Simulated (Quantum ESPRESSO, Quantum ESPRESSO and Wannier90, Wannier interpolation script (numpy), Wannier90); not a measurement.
## W: spin Hall conductivity from Wannier functions

Wanted: a Wannier model of W with spin–orbit coupling and its spin Hall conductivity.

Calculated with Quantum ESPRESSO and Wannier90; PBE, plane waves, spinors with spin–orbit coupling; Wannier interpolation.

### 1. Starting point

Symmetry: Im-3m, No. 229, cubic system. Conventional cell: a = 3.165 Å, b = 3.165 Å, c = 3.165 Å, α = 90.00°, β = 90.00°, γ = 90.00°. Nearest to W lie 8 W at 2.74 Å.

The cell is taken from the Crystallography Open Database. 

### 2. The state with spin–orbit coupling

Without spin–orbit coupling the spin Hall conductivity of a non-magnetic crystal vanishes, so the run uses two-component states. It also sets the energy scale for the windows of the Wannier step.

Contents of scf.in:

```
&control
  calculation = 'scf', prefix = 'w', outdir = './tmp', pseudo_dir = './pseudo'
/
&system
  ibrav = 0, nat = 1, ntyp = 1
  ecutwfc = 63
  occupations = 'smearing', smearing = 'fd', degauss = 0.003675
  nbnd = 29
  noncolin = .true., lspinorb = .true.
/
&electrons
  conv_thr = 1e-09, mixing_beta = 0.4, mixing_mode = 'plain', electron_maxstep = 100
/
CELL_PARAMETERS angstrom
 -1.58234500 1.58234500 1.58234500
 1.58234500 -1.58234500 1.58234500
 1.58234500 1.58234500 -1.58234500
ATOMIC_SPECIES
 W 1.0 W.upf
ATOMIC_POSITIONS crystal
 W 0.00000000 0.00000000 0.00000000
K_POINTS automatic
 9 9 9 0 0 0
```

Run with:

```sh
> OMP_NUM_THREADS=1 mpirun -n 4 pw.x -nk 4 -in scf.in > scf.out
```

Output:

```text
[excerpt: banner, timings and solver notes left out]
Program PWSCF v.7.5 starts
     bravais-lattice index     =            0
     lattice parameter (alat)  =       5.1792  a.u.
     unit-cell volume          =     106.9449 (a.u.)^3
     number of atoms/cell      =            1
     number of atomic types    =            1
     number of electrons       =        14.00
     number of Kohn-Sham states=           29
     kinetic-energy cutoff     =      63.0000  Ry
     charge density cutoff     =     252.0000  Ry
     scf convergence threshold =      1.0E-09
     mixing beta               =       0.4000
     number of iterations used =            8  plain     mixing
     Exchange-correlation= PBE
                           (   1   4   3   4   0   0   0)
     Non magnetic calculation with spin-orbit
     celldm(1)=   5.179176  celldm(2)=   0.000000  celldm(3)=   0.000000
     celldm(4)=   0.000000  celldm(5)=   0.000000  celldm(6)=   0.000000
     crystal axes: (cart. coord. in units of alat)
               a(1) = (  -0.577350   0.577350   0.577350 )
               a(2) = (   0.577350  -0.577350   0.577350 )
               a(3) = (   0.577350   0.577350  -0.577350 )
     reciprocal axes: (cart. coord. in units 2 pi/alat)
               b(1) = ( -0.000000  0.866025  0.866025 )
               b(2) = (  0.866025 -0.000000  0.866025 )
               b(3) = (  0.866025  0.866025  0.000000 )
     PseudoPot. # 1 for W  read from file:
     ./pseudo/W.upf
     Pseudo is Norm-conserving + core correction, Zval = 14.0
     Generated using ONCVPSP code by D. R. Hamann
     atomic species   valence    mass     pseudopotential
     W                14.00     1.00000     W ( 1.00)
     48 Sym. Ops., with inversion, found
   Cartesian axes
     site n.     atom                  positions (alat units)
         1        W      tau(   1) = (   0.0000000   0.0000000   0.0000000  )
     number of k points=    35  Fermi-Dirac smearing, width (Ry)=  0.0037
                       cart. coord. in units 2pi/alat
        k(    1) = (   0.0000000   0.0000000   0.0000000), wk =   0.0013717
        k(    2) = (   0.0962250   0.0962250   0.0000000), wk =   0.0164609
        k(    3) = (   0.1924501   0.1924501   0.0000000), wk =   0.0164609
        k(    4) = (   0.2886751   0.2886751   0.0000000), wk =   0.0164609
        k(    5) = (   0.3849002   0.3849002   0.0000000), wk =   0.0164609
        k(    6) = (   0.1924501   0.0962250   0.0962250), wk =   0.0329218
        k(    7) = (   0.2886751   0.1924501   0.0962250), wk =   0.0658436
        k(    8) = (   0.3849002   0.2886751   0.0962250), wk =   0.0658436
[... cut ...]
    26.9778  26.9778  31.3535  31.3535  32.2615  32.2615  35.2067  35.2067
    41.9508  41.9508  43.2323  43.2323  46.0331
          k =-0.0000-0.0000 0.5774 (   884 PWs)   bands (ev):
   -51.2072 -51.2072 -22.8285 -22.8285 -13.2726 -13.2726 -13.1147 -13.1147
    18.0362  18.0362  18.1026  18.1026  23.0875  23.0875  23.7672  23.7672
    25.6535  25.6535  26.6553  26.6553  36.9465  36.9465  38.5783  38.5783
    38.8724  38.8724  44.1376  44.1376  47.9845
          k = 0.0000-0.0962 0.6736 (   898 PWs)   bands (ev):
   -51.1829 -51.1829 -22.8827 -22.8827 -13.3924 -13.3924 -13.1854 -13.1854
    17.4734  17.4734  17.7546  17.7546  23.5880  23.5880  24.3283  24.3283
    27.4905  27.4905  29.0721  29.0721  33.4967  33.4967  35.2601  35.2601
    41.3046  41.3046  44.3310  44.3310  45.4642
          k =-0.7698-0.0962-0.0962 (   895 PWs)   bands (ev):
   -51.1713 -51.1713 -22.9068 -22.9068 -13.4154 -13.4154 -13.2476 -13.2476
    17.2731  17.2731  17.3238  17.3238  23.7799  23.7799  26.7054  26.7054
    26.7195  26.7195  31.0608  31.0608  32.5073  32.5073  32.7073  32.7073
    41.8042  41.8042  44.5341  44.5355  44.6233
          k = 0.0000 0.0000 0.7698 (   880 PWs)   bands (ev):
   -51.1603 -51.1603 -22.9288 -22.9288 -13.3821 -13.3821 -13.3578 -13.3578
    16.8777  16.8777  16.9566  16.9566  26.1370  26.1370  26.7871  26.7871
    27.5955  27.5955  29.4788  29.4788  31.8689  31.8689  33.0054  33.0054
    39.6884  39.6884  45.1694  45.1694  45.5828
     the Fermi energy is    22.6628 ev
!    total energy              =    -152.00260004 Ry
     estimated scf accuracy    <          1.5E-11 Ry
     smearing contrib. (-TS)   =      -0.00064733 Ry
     internal energy E=F+TS    =    -152.00195271 Ry
     The total energy is F=E-TS. E is the sum of the following terms:
     one-electron contribution =     -15.53135310 Ry
     hartree contribution      =      16.06481787 Ry
     xc contribution           =     -33.26411959 Ry
     ewald contribution        =    -119.27129789 Ry
     convergence has been achieved in   9 iterations
     XML data file, charge density, pseudopotentials, collected wavefunctions
     Called by init_run:
     Called by electrons:
     Called by c_bands:
     Called by *egterg:
     Called by h_psi:
                                        0.00s GPU  (     373 calls)
     General routines
     Parallel routines
=------------------------------------------------------------------------------=
   JOB DONE.
=------------------------------------------------------------------------------=
=------------------------------------------------------------------------------=
   JOB DONE.
=------------------------------------------------------------------------------=
```

It took 12 s on 4 MPI ranks of AMD EPYC 7R13 (Zen 3), shared host; 45 s of CPU time.

Numbers from this step:

- Fermi energy: 22.66 eV

The run, held to time reversal, converged; its Fermi energy lies at 22.66 eV on this program's zero.

### 3. Reference path

A path that lies mostly off the mesh serves as the test of the interpolation.

Contents of bands.in:

```
&control
  calculation = 'bands', prefix = 'w', outdir = './tmp', pseudo_dir = './pseudo', verbosity = 'low'
/
&system
  ibrav = 0, nat = 1, ntyp = 1
  ecutwfc = 63
  occupations = 'smearing', smearing = 'fd', degauss = 0.003675
  nbnd = 29
  noncolin = .true., lspinorb = .true.
/
&electrons
  conv_thr = 1e-09, mixing_beta = 0.4, mixing_mode = 'plain', electron_maxstep = 100, diago_full_acc = .true.
/
CELL_PARAMETERS angstrom
 -1.58234500 1.58234500 1.58234500
 1.58234500 -1.58234500 1.58234500
 1.58234500 1.58234500 -1.58234500
ATOMIC_SPECIES
 W 1.0 W.upf
ATOMIC_POSITIONS crystal
 W 0.00000000 0.00000000 0.00000000
K_POINTS crystal_b
6
 0.00000000 0.00000000 0.00000000 10
 0.50000000 -0.50000000 0.50000000 10
 -0.00000000 0.00000000 0.50000000 10
 0.00000000 0.00000000 0.00000000 10
 0.25000000 0.25000000 0.25000000 10
 0.50000000 -0.50000000 0.50000000 10
```

Run with:

```sh
> OMP_NUM_THREADS=1 mpirun -n 4 pw.x -nk 4 -in bands.in > bands.out
```

Output:

```text
[excerpt: banner, timings and solver notes left out]
[banner, memory and clock lines left out]
     bravais-lattice index     =            0
     lattice parameter (alat)  =       5.1792  a.u.
     unit-cell volume          =     106.9449 (a.u.)^3
     number of atoms/cell      =            1
     number of atomic types    =            1
     number of electrons       =        14.00
     number of Kohn-Sham states=           29
     kinetic-energy cutoff     =      63.0000  Ry
     charge density cutoff     =     252.0000  Ry
     Exchange-correlation= PBE
[...]
27.7263  27.7263  29.8001  29.8001  31.8666  31.8666  32.0082  32.0082
    39.4301  39.4301  45.4908  45.4908  45.5193
          k = 0.0000 0.8660 0.0000 (   904 PWs)   bands (ev):
   -51.1541 -51.1541 -22.9415 -22.9415 -13.3913 -13.3913 -13.3913 -13.3913
    16.7214  16.7214  16.7214  16.7214  27.5258  27.5258  27.5258  27.5258
    28.2505  28.2505  28.9965  28.9965  31.5846  31.5846  31.5846  31.5846
    38.7107  38.7107  45.7922  45.7922  45.7922
     XML data file, pseudopotentials, collected wavefunctions
                                        0.00s GPU  (     582 calls)
                                        0.00s GPU  (     582 calls)
```

It took 9.5 s on 4 MPI ranks; 37 s of CPU time.

### 4. Non-self-consistent run

This interface needs every point of a uniform mesh, without symmetry, and many empty states for the outer window.

Contents of nscf.in:

```
&control
  calculation = 'nscf', prefix = 'w', outdir = './tmp', pseudo_dir = './pseudo', verbosity = 'low'
/
&system
  ibrav = 0, nat = 1, ntyp = 1
  ecutwfc = 63
  occupations = 'smearing', smearing = 'fd', degauss = 0.003675
  nbnd = 46
  noncolin = .true., lspinorb = .true.
  nosym = .true., noinv = .true.
/
&electrons
  conv_thr = 1e-09, mixing_beta = 0.4, mixing_mode = 'plain', electron_maxstep = 100, diago_full_acc = .true.
/
CELL_PARAMETERS angstrom
 -1.58234500 1.58234500 1.58234500
 1.58234500 -1.58234500 1.58234500
 1.58234500 1.58234500 -1.58234500
ATOMIC_SPECIES
 W 1.0 W.upf
ATOMIC_POSITIONS crystal
 W 0.00000000 0.00000000 0.00000000
K_POINTS crystal
216
 0.0000000000 0.0000000000 0.0000000000 0.00462963
 0.0000000000 0.0000000000 0.1666666667 0.00462963
 0.0000000000 0.0000000000 0.3333333333 0.00462963
 ... (the rest of the uniform mesh)
```

Run with:

```sh
> OMP_NUM_THREADS=1 mpirun -n 4 pw.x -nk 4 -in nscf.in > nscf.out
```

Output:

```text
[excerpt: banner, timings and solver notes left out]
[banner, memory and clock lines left out]
     bravais-lattice index     =            0
     lattice parameter (alat)  =       5.1792  a.u.
     unit-cell volume          =     106.9449 (a.u.)^3
     number of atoms/cell      =            1
     number of atomic types    =            1
     number of electrons       =        14.00
     number of Kohn-Sham states=           46
     kinetic-energy cutoff     =      63.0000  Ry
     charge density cutoff     =     252.0000  Ry
[...]
Dense  grid:     7155 G-vectors     FFT dimensions: (  27,  27,  27)
     The potential is recalculated from file :
     ./tmp/w.save/charge-density
     Starting wfcs are   20 randomized atomic wfcs +   26 random wfcs
     Band Structure Calculation
     End of band structure calculation
     Number of k-points >= 100: set verbosity='high' to print the bands.
     the Fermi energy is    22.7843 ev
     (compare with:    22.6628 eV, computed in scf)
     XML data file, pseudopotentials, collected wavefunctions
                                        0.00s GPU  (    2653 calls)
                                        0.00s GPU  (    2653 calls)
```

Wall time 57 s (4 MPI ranks).

### 5. The interface to Wannier90

Overlaps between neighbouring points give spreads and the position operator; the spin matrices serve the spin current.

Contents of pw2wan.in:

```
&inputpp
  outdir = './tmp', prefix = 'w', seedname = 'w'
  write_mmn = .true., write_amn = .true., write_spn = .true., spn_formatted = .true.
/
```

Run with:

```sh
> OMP_NUM_THREADS=1 mpirun -n 4 pw2wannier90.x -in pw2wan.in > pw2wannier90.out
```

Output:

```text
[excerpt: banner, timings and solver notes left out]
[banner, memory and clock lines left out]
     Reading nscf_save data
     ./tmp/w.save/
     IMPORTANT: XC functional enforced from input :
     Exchange-correlation= PBE
                           (   1   4   3   4   0   0   0)
     Any further DFT definition will be discarded
     Please, verify this is what you really want
     Reading collected, re-writing distributed wavefunctions
      Spin CASE ( non-collinear )
  Wannier mode is: standalone
  -----------------
  *** Reading nnkp
  -----------------
[...]
0.000000    0.000000    0.000000  1  1  1    1.000000
[... cut ...]
  *** Compute  A projections
  Number of local k points =      216
  AMN calculated
  ---------------
  *** Compute  M
  ---------------
  Number of local k points =      216
  MMN calculated
  ------------------
  *** Compute  Spin
  ------------------
  Number of local k points =      216
  SPIN calculated
  *** Orbital terms are not computed
  *** SHC terms are not computed
  ----------------
  *** Write bands
  ----------------
  *** Plot info is not printed
  *** Parity info is not printed
  ------------
  *** Stop pp
  ------------
     Internal routines:
     Internal routines:
```

Wall time 17 s (4 MPI ranks).

### 6. Wannier90

Wannier90 first disentangles the subspace, then fixes the gauge.

Contents of w.win:

```
num_wann = 18
num_bands = 38
exclude_bands = 1-8
dis_win_max = 64.8
dis_froz_max = 25.66
dis_num_iter = 200
dis_conv_tol = 1e-7
dis_mix_ratio = 0.8
num_iter = 200
conv_tol = 1e-6
conv_window = 4
num_print_cycles = 50
guiding_centres = true
spinors = true
spn_formatted = true
write_u_matrices = true
begin projections
f=0.000000,0.000000,0.000000:s;p;d
end projections
begin unit_cell_cart
ang
 -1.58234500 1.58234500 1.58234500
 1.58234500 -1.58234500 1.58234500
 1.58234500 1.58234500 -1.58234500
end unit_cell_cart
begin atoms_frac
W 0.00000000 0.00000000 0.00000000
end atoms_frac
mp_grid = 6 6 6
begin kpoints
 0.0000000000 0.0000000000 0.0000000000
 0.0000000000 0.0000000000 0.1666666667
 0.0000000000 0.0000000000 0.3333333333
 ... (the rest of the uniform mesh)
end kpoints
```

Run with:

```sh
> OMP_NUM_THREADS=1 mpirun -n 4 wannier90.x w > wannier90.out
```

Output:

```text
[excerpt: banners, tables of k-points and intermediate centres left out]
                                    SYSTEM
                                    ------
                              Lattice Vectors (Ang)
                    a_1    -1.582345   1.582345   1.582345
                    a_2     1.582345  -1.582345   1.582345
                    a_3     1.582345   1.582345  -1.582345
                   Unit Cell Volume:      15.84760  (Ang^3)
                        Reciprocal-Space Vectors (Ang^-1)
                    b_1    -0.000000   1.985403   1.985403
                    b_2     1.985403  -0.000000   1.985403
                    b_3     1.985403   1.985403   0.000000
 *----------------------------------------------------------------------------*
 |   Site       Fractional Coordinate          Cartesian Coordinate (Ang)     |
 +----------------------------------------------------------------------------+
 | w    1   0.00000   0.00000   0.00000   |    0.00000   0.00000   0.00000    |
 *----------------------------------------------------------------------------*
                                ------------
                                K-POINT GRID
                                ------------
             Grid size =  6 x  6 x  6      Total points =  216
 *---------------------------------- MAIN ------------------------------------*
 |  Number of Wannier Functions               :                18             |
 |  Number of Objective Wannier Functions     :                18             |
 |  Number of input Bloch states              :                38             |
 |  Output verbosity (1=low, 5=high)          :                 1             |
[... cut ...]
             <<<      Delta < 1.000E-07  over  3 iterations     >>>
             <<< Disentanglement convergence criteria satisfied >>>
        Final Omega_I    16.69464149 (Ang^2)
 +----------------------------------------------------------------------------+
 Writing checkpoint file w.chk... done
 *------------------------------- WANNIERISE ---------------------------------*
[... further iterations ...]
 Initial State
[... further iterations ...]
      1    -0.107E+01     0.3322586332       27.4588307236       1.65  <-- CONV
     50    -0.102E+00     0.1803834356       27.0598701197       2.90  <-- CONV
    100    -0.146E-03     0.0050606566       19.9500985339       4.19  <-- CONV
             <<<     Delta < 1.000E-06  over  4 iterations     >>>
             <<< Wannierisation convergence criteria satisfied >>>
 Final State
  WF centre and spread    1  ( -0.838878, -0.000592,  0.000124 )     1.15715675
  WF centre and spread    2  ( -0.000036, -0.000017, -0.838865 )     1.15730935
  WF centre and spread    3  ( -0.000126, -0.000045, -0.838866 )     1.15732998
  WF centre and spread    4  (  0.000045, -0.000003,  0.838882 )     1.15708763
  WF centre and spread    5  (  0.838874,  0.000419, -0.000112 )     1.15724664
  WF centre and spread    6  (  0.838879, -0.000228, -0.000047 )     1.15717631
  WF centre and spread    7  ( -0.000496,  0.838894, -0.000058 )     1.15717183
  WF centre and spread    8  ( -0.000261, -0.838877, -0.000000 )     1.15724343
  WF centre and spread    9  (  0.000111,  0.000069,  0.838883 )     1.15707279
  WF centre and spread   10  ( -0.838876,  0.000288,  0.000034 )     1.15723300
  WF centre and spread   11  (  0.000015,  0.000000, -0.000024 )     1.01051474
  WF centre and spread   12  ( -0.000008, -0.000000,  0.000002 )     1.01051529
  WF centre and spread   13  (  0.000000, -0.000017, -0.000009 )     1.01051496
  WF centre and spread   14  (  0.000000,  0.000007,  0.000002 )     1.01051281
  WF centre and spread   15  (  0.000507, -0.838858,  0.000051 )     1.15722948
  WF centre and spread   16  (  0.000253,  0.838875, -0.000014 )     1.15715473
  WF centre and spread   17  ( -0.000005,  0.000125,  0.000001 )     1.01051591
  WF centre and spread   18  (  0.000003, -0.000051, -0.000000 )     1.01051499
  Sum of centres and spreads (  0.000002, -0.000010, -0.000019 )    19.94950062
         Spreads (Ang^2)       Omega I      =    16.694641486
        ================       Omega D      =     0.004483585
                               Omega OD     =     3.250375549
    Final Spread (Ang^2)       Omega Total  =    19.949500620
 Writing checkpoint file w.chk... done
 *---------------------------------------------------------------------------*
 |                               PLOTTING                                    |
 *---------------------------------------------------------------------------*
 *===========================================================================*
 *===========================================================================*
 All done: wannier90 exiting
```

Read from the output:

| Property | Result |
| --- | --- |
| gauge-invariant spread | 16.69 Å² |
| diagonal spread | 0.004484 Å² |
| off-diagonal spread | 3.250 Å² |
| total spread | 19.95 Å² |

[end of part 1 of 2]

[Logs and program files are shortened in this print: banners, set-up blocks, solver, clock and traceback lines can be left out without a mark of their own.]

[Logs are printed without paths, hosts, clocks, repeated set-up lines and the standing remarks that a program may print on its own settings, such as how far it seeks lower states.]

[Hosts, paths, dates, database ids (printed as entryN), source tags and the programs' standing remarks are cut or masked in the printed files.]

[Where a cell is said to come from a database of computed structures, the database is the Materials Project.]

[Lattice constants of own cells that a recipe calls measured were typed without a cited source.]
